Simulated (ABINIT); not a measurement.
# Quasiparticle gap of SnS (Pnma) in ABINIT, part 2 of 3

Aim: the G0W0 gap of SnS (Pnma) on PBE with spin-orbit coupling, step by step.

ABINIT 10.8.3; PBE and many-body steps on it, plane waves. Known limits of the many-body steps: not at the basis limit; screening head approximate; coarse k mesh.

So far. Step 2 (Ground state): The gap is indirect, with the least direct gap 0.39 eV higher.

## 3. Empty states on the mesh, 1×4×4 mesh, 212 bands

Level of this step: DFT, PBE with spin-orbit coupling, plane waves, norm-conserving pseudopotentials (ABINIT).

The sums over transitions need many empty states on a uniform mesh; this step solves for them.

run.abi reads:

```
acell 3*1.0 Angstrom
rprim 
  11.200000000000 0.000000000000 0.000000000000
  0.000000000000 3.987000000000 0.000000000000
  0.000000000000 0.000000000000 4.334000000000
ntypat 2
znucl 50 16
natom 8
typat 1 1 1 1 2 2 2 2
xred 
  0.119400000000 0.250000000000 0.119800000000
  0.380600000000 0.750000000000 0.619800000000
  0.619400000000 0.250000000000 0.380200000000
  0.880600000000 0.750000000000 0.880200000000
  0.850800000000 0.250000000000 0.479300000000
  0.649200000000 0.750000000000 0.979300000000
  0.350800000000 0.250000000000 0.020700000000
  0.149200000000 0.750000000000 0.520700000000
pp_dirpath "pseudos"
pseudos "Sn.upf, S.upf"
ecut 38
nspinor 2
ngkpt 1 4 4
nshiftk 1
shiftk 0 0 0
kptopt 1
chksymbreak 0
iscf -2
irdden 1
istwfk *1
nband 212
nbdbuf 18
tolwfr 1e-09
nstep 60
prtvol 0
indata_prefix "in"
outdata_prefix "out"
tmpdata_prefix "tmp"
```

Started as:

```sh
$ OMP_NUM_THREADS=1 mpirun -n 4 abinit run.abi > log
```

Numbers of over 12 decimals in the logs are rounded to 6 here.

Log:

```text
.Version 10.8.3 of ABINIT. v10.8.2 released Aug 2026.

 Symmetries : space group Pn m a (# 62); Bravais oP (primitive ortho.)
[... echo of the input left out ...]
== DATASET  1 ==================================================================
-   mpi_nproc: 4, omp_nthreads: 1 (-1 if OMP is not activated)

--- !DatasetInfo
iteration_state: {dtset: 1, }
dimensions: {natom: 8, nkpt: 9, mband: 212, nsppol: 1, nspinor: 2, nspden: 1, mpw: 14643, }
cutoff_energies: {ecut:  38.0, pawecutdg:  -1.0, }
electrons: {nelect:   1.12000000E+02, charge:   0.00000000E+00, occopt:   1.00000000E+00, tsmear:   1.00000000E-02, }

 Real(R)+Recip(G) space primitive vectors, cartesian coordinates (Bohr,Bohr^-1):
 R(1)= 21.1649326  0.0000000  0.0000000  G(1)=  0.0472480  0.0000000  0.0000000
 R(2)=  0.0000000  7.5343381  0.0000000  G(2)=  0.0000000  0.1327257  0.0000000
 R(3)=  0.0000000  0.0000000  8.1900730  G(3)=  0.0000000  0.0000000  0.1220990
 Unit cell volume ucvol=  1.3060198E+03 bohr^3
 Angles (23,13,12)=  9.00000000E+01  9.00000000E+01  9.00000000E+01 degrees

 getcut: wavevector=  0.0000  0.0000  0.0000  ngfft= 120  45  48
         ecut(hartree)=     38.000   => boxcut(ratio)=   2.04318

--- Pseudopotential description ------------------------------------------------
- Sn Generated using ONCVPSP code by D. R. Hamann
- 50.00000  22.00000  180506                  znucl, zion, pspdat
12 -101130 2 -1 1668                          pspcod,pspxc,lmax,lloc,mmax
     nproj     2     4     3     0
     spin-orbit psp
        nprojso     4     4     0
  pspatm : epsatm=   27.32337284
         --- l  ekb(1:nproj) -->
             0   -0.678075    9.702687
             1    4.026533   -0.265618   -0.003545    0.000274
             2   -2.337209   -0.597339   -0.000037
  spin-orbit 1    0.545900   -0.136511    0.026545   -0.002101
  spin-orbit 2    0.062527    0.018109   -0.000638   -0.000024
 pspatm: atomic psp has been read  and splines computed

- S Generated using ONCVPSP code by D. R. Hamann
- 16.00000   6.00000  180416                  znucl, zion, pspdat
12 -101130 2 -1 1146                          pspcod,pspxc,lmax,lloc,mmax
     nproj     2     3     2     0
     spin-orbit psp
        nprojso     3     3     0
  pspatm : epsatm=    9.02154350
         --- l  ekb(1:nproj) -->
             0    0.574336    6.763597
             1    3.228904    0.888476    0.000329
             2   -3.547470   -0.986489
  spin-orbit 1    0.096764   -0.027776    0.009511
  spin-orbit 2    0.001615    0.000361   -0.000189
 pspatm: atomic psp has been read  and splines computed

--------------------------------------------------------------------------------

================================================================================
 prteigrs : about to open file out_EIG
 Non-SCF case, kpt    1 (  0.00000  0.00000  0.00000), residuals and eigenvalues=
  6.61E-10  8.12E-10  6.40E-10  7.69E-10  6.55E-10  7.62E-10  7.53E-10  7.75E-10
  3.20E-10  3.72E-10  3.31E-10  3.90E-10  2.57E-10  3.42E-10  3.18E-10  5.15E-10
  3.54E-10  4.41E-10  3.22E-10  4.80E-10  3.51E-10  4.38E-10  3.08E-10  4.79E-10
[...]
6.82E-06  9.84E-05  2.86E-05  2.27E-04
 -4.5094E+00 -4.5094E+00 -4.5094E+00 -4.5094E+00 -4.5094E+00 -4.5094E+00
 -4.5094E+00 -4.5094E+00 -3.0780E+00 -3.0780E+00 -3.0780E+00 -3.0780E+00
 -3.0780E+00 -3.0780E+00 -3.0780E+00 -3.0780E+00 -2.8004E+00 -2.8004E+00
[...]
8.6871E-01  8.6871E-01  8.6961E-01  8.6961E-01  8.8784E-01  8.8784E-01
  8.9195E-01  8.9195E-01  8.9401E-01  8.9403E-01  9.0757E-01  9.0790E-01
  9.1286E-01  9.1349E-01
 prteigrs : prtvol=0 or 1, do not print more k-points.

--- !ResultsGS
iteration_state: {dtset: 1, }
comment   : Summary of ground state results
lattice_vectors:
- [ 21.1649326,   0.0000000,   0.0000000, ]
- [  0.0000000,   7.5343381,   0.0000000, ]
- [  0.0000000,   0.0000000,   8.1900730, ]
lattice_lengths: [  21.16493,    7.53434,    8.19007, ]
lattice_angles: [ 90.000,  90.000,  90.000, ] # degrees, (23, 13, 12)
lattice_volume:   1.3060198E+03
convergence: {deltae:  0.000E+00, res2:  0.000E+00, residm:  9.976E-10, diffor:  0.000E+00, }
etotal    :  -9.30412383E+02
entropy   :   0.00000000E+00
fermie    :   2.37667803E-01
cartesian_stress_tensor: null
pressure_GPa: null
xred      :
- [  1.1940E-01,   2.5000E-01,   1.1980E-01, Sn]
- [  3.8060E-01,   7.5000E-01,   6.1980E-01, Sn]
- [  6.1940E-01,   2.5000E-01,   3.8020E-01, Sn]
- [  8.8060E-01,   7.5000E-01,   8.8020E-01, Sn]
- [  8.5080E-01,   2.5000E-01,   4.7930E-01,  S]
- [  6.4920E-01,   7.5000E-01,   9.7930E-01,  S]
- [  3.5080E-01,   2.5000E-01,   2.0700E-02,  S]
- [  1.4920E-01,   7.5000E-01,   5.2070E-01,  S]
cartesian_forces: null
force_length_stats: {min: null, max: null, mean: null, }

 Integrated electronic density in atomic spheres:
 ------------------------------------------------
 Atom  Sphere_radius  Integrated_density
[...]
================================================================================

 ----iterations are completed or convergence reached----

 Mean square residual over all n,k,spin=   47.922E-11; max=  99.758E-11
 reduced coordinates (array xred) for    8 atoms
[...]
0.350800000000      0.250000000000      0.020700000000
       0.149200000000      0.750000000000      0.520700000000

 cartesian coordinates (angstrom) at end:
[...]
8      1.671040     2.990250     2.256714
 length scales=  1.889726125908  1.889726125908  1.889726125908 bohr
              =  1.000000000000  1.000000000000  1.000000000000 angstroms
 prteigrs : about to open file out_EIG
 Eigenvalues (hartree) for nkpt=   9  k points:
 kpt#   1, nband=212, wtk=  0.06250, kpt=  0.0000  0.0000  0.0000 (reduced coord)
[...]
0.82416    0.82416    0.85101    0.85101    0.86389    0.86389    0.86871    0.86871
   0.86961    0.86961    0.88784    0.88784    0.89195    0.89195    0.89401    0.89403
   0.90757    0.90790    0.91286    0.91349
 prteigrs : prtvol=0 or 1, do not print more k-points.

== END DATASET(S) ==============================================================
================================================================================

 -outvars: echo values of variables after computation  --------
            nband         212
             nkpt           9
          spgroup          62
 [... the other variables as echoed above ...]

 Calculation completed.
```

Run time: 15 min. Hardware: 4 MPI ranks of Arm Neoverse V2, shared host; peak memory 1.4 GiB; 62 min of CPU time.

This step gave:

```yaml
gap: 1.004 eV
k_of_the_valence_top: 0, 0, 0.5
k_of_the_conduction_bottom: 0, 0, 0
least_direct_gap: 1.355 eV
k_points_computed: 9
lowest_point_of_the_top_converged_band_above_the_valence_top: 15.24 eV
```

On this mesh the gap is 1.004 eV. The earlier step found 0.965 eV, so this mesh misses an edge.

## 4. Screening, 1×4×4 mesh, 194 bands, screening to 81.6 eV

The RPA dielectric matrix is built and inverted for each q.

This step: RPA screening on PBE with spin-orbit coupling, plane waves, norm-conserving pseudopotentials.

run.abi: that of step 3 with these lines changed.

```diff
@@ -27,10 +27,11 @@
 chksymbreak 0
-iscf -2
-irdden 1
 istwfk *1
-nband 212
-nbdbuf 18
-tolwfr 1e-09
-nstep 60
-prtvol 0
+occopt 1
+irdwfk 1
+optdriver 3
+nband 194
+ecuteps 3
+inclvkb 0
+awtr 1
+symchi 1
 indata_prefix "in"
@@ -38 +39,2 @@
 tmpdata_prefix "tmp"
+gwmem 10
```

Log:

```text
.Version 10.8.3 of ABINIT. v10.8.2 released Aug 2026.

 Symmetries : space group Pn m a (# 62); Bravais oP (primitive ortho.)
[... echo of the input left out ...]
== DATASET  1 ==================================================================
-   mpi_nproc: 4, omp_nthreads: 1 (-1 if OMP is not activated)

--- !DatasetInfo
iteration_state: {dtset: 1, }
dimensions: {natom: 8, nkpt: 9, mband: 194, nsppol: 1, nspinor: 2, nspden: 1, mpw: 14643, }
cutoff_energies: {ecut:  38.0, pawecutdg:  -1.0, }
electrons: {nelect:   1.12000000E+02, charge:   0.00000000E+00, occopt:   1.00000000E+00, tsmear:   1.00000000E-02, }

 SCREENING: Calculation of the susceptibility and dielectric matrices

 Based on a program developped by R.W. Godby, V. Olevano, G. Onida, and L. Reining.
 Incorporated in ABINIT by V. Olevano, G.-M. Rignanese, and M. Torrent.
.Using double precision arithmetic ; gwpc =  8

[... cell and pseudopotentials left out ...]
--------------------------------------------------------------------------------

 ==== K-mesh for the wavefunctions ====
 Number of points in the irreducible wedge :     9
[... list of points left out ...]
 Together with  8 symmetry operations and time-reversal symmetry
 yields    16 points in the full Brillouin Zone.

 ==== Q-mesh for the screening function ====
 Number of points in the irreducible wedge :     9
[... list of points left out ...]
 Together with  8 symmetry operations and time-reversal symmetry
 yields    16 points in the full Brillouin Zone.

 setmesh: FFT mesh size selected  =    80x   30x   30
          total number of points  =        72000

 vcoul_init : cutoff-mode = AUXILIARY_FUNCTION
 q-points for optical limit:   1
     1)      0.000010    0.000020    0.000030

- screening: taking advantage of time-reversal symmetry
- Maximum band index for partially occupied states nbvw = 112
- Remaining bands to be divided among processors   nbcw = 82
- Number of bands treated by each node ~20

 Number of electrons calculated from density =  112.0000; Expected =  112.0000
 average of density, n =  0.085757
 r_s =    1.4067
 omega_plasma =   28.2481 [eV]

 calculating chi0 at frequencies [eV] :
  1    0.000000E+00    0.000000E+00
  2    0.000000E+00    2.824813E+01

--------------------------------------------------------------------------------
  q-point number  1        q = ( 0.000000, 0.000000, 0.000000) [r.l.u.]
--------------------------------------------------------------------------------
[... chi0 elements left out ...]
 For q-point:  0.000010 0.000020 0.000030
  dielectric constant =  14.5083
  dielectric constant without local fields =  16.6576

  Average fulfillment of the sum rule on Im[epsilon] for q-point    1 :     24.94  [%]
[... wings left out ...]
  q-point number  2        q = ( 0.000000, 0.250000, 0.000000) [r.l.u.]
--------------------------------------------------------------------------------
[... chi0 elements left out ...]
  Average fulfillment of the sum rule on Im[epsilon] for q-point    2 :     27.78  [%]

 [... 7 further q-points ...]
```

Elapsed: 16 min, on 4 MPI ranks; peak memory 2.6 GiB.

Numbers from this step:

```yaml
eps_infinity_with_local_fields_on_this_mesh_along_the_program_s_q_direction: 14.51
the_same_without_local_fields: 16.66
plasma_frequency: 28.25 eV
plane_waves_in_the_screening_matrix: 319
```

Local fields lower ε∞ by 13 %. On a Γ-centred mesh this coarse the value itself is usually too large, while a short band sum pulls it down.

(Part 2 of 3 ends here.)

[Paths, hosts, dates, memory and timing lines, banners, echoed tables and standing remarks are left out of the program output.]

[Logs are printed without paths, hosts, clocks, repeated set-up lines and the standing remarks that a program may print on its own settings, such as how far it seeks lower states.]

[Runs of the session that timed out or met a known fault of the program may be left out.]

[Hosts, paths, dates, database ids (printed as entryN), source tags and the programs' standing remarks are cut or masked in the printed files.]

[G0W0 gaps are taken among the corrected bands and points alone; a level outside them can change the order at an edge.]

[Where the unnamed code stands beside ABINIT at settings called matched, ABINIT's density can come from a denser mesh and the files from another edition; pairs whose starting gaps differed by over 0.03 eV were left out, so agreement reads better than it is.]
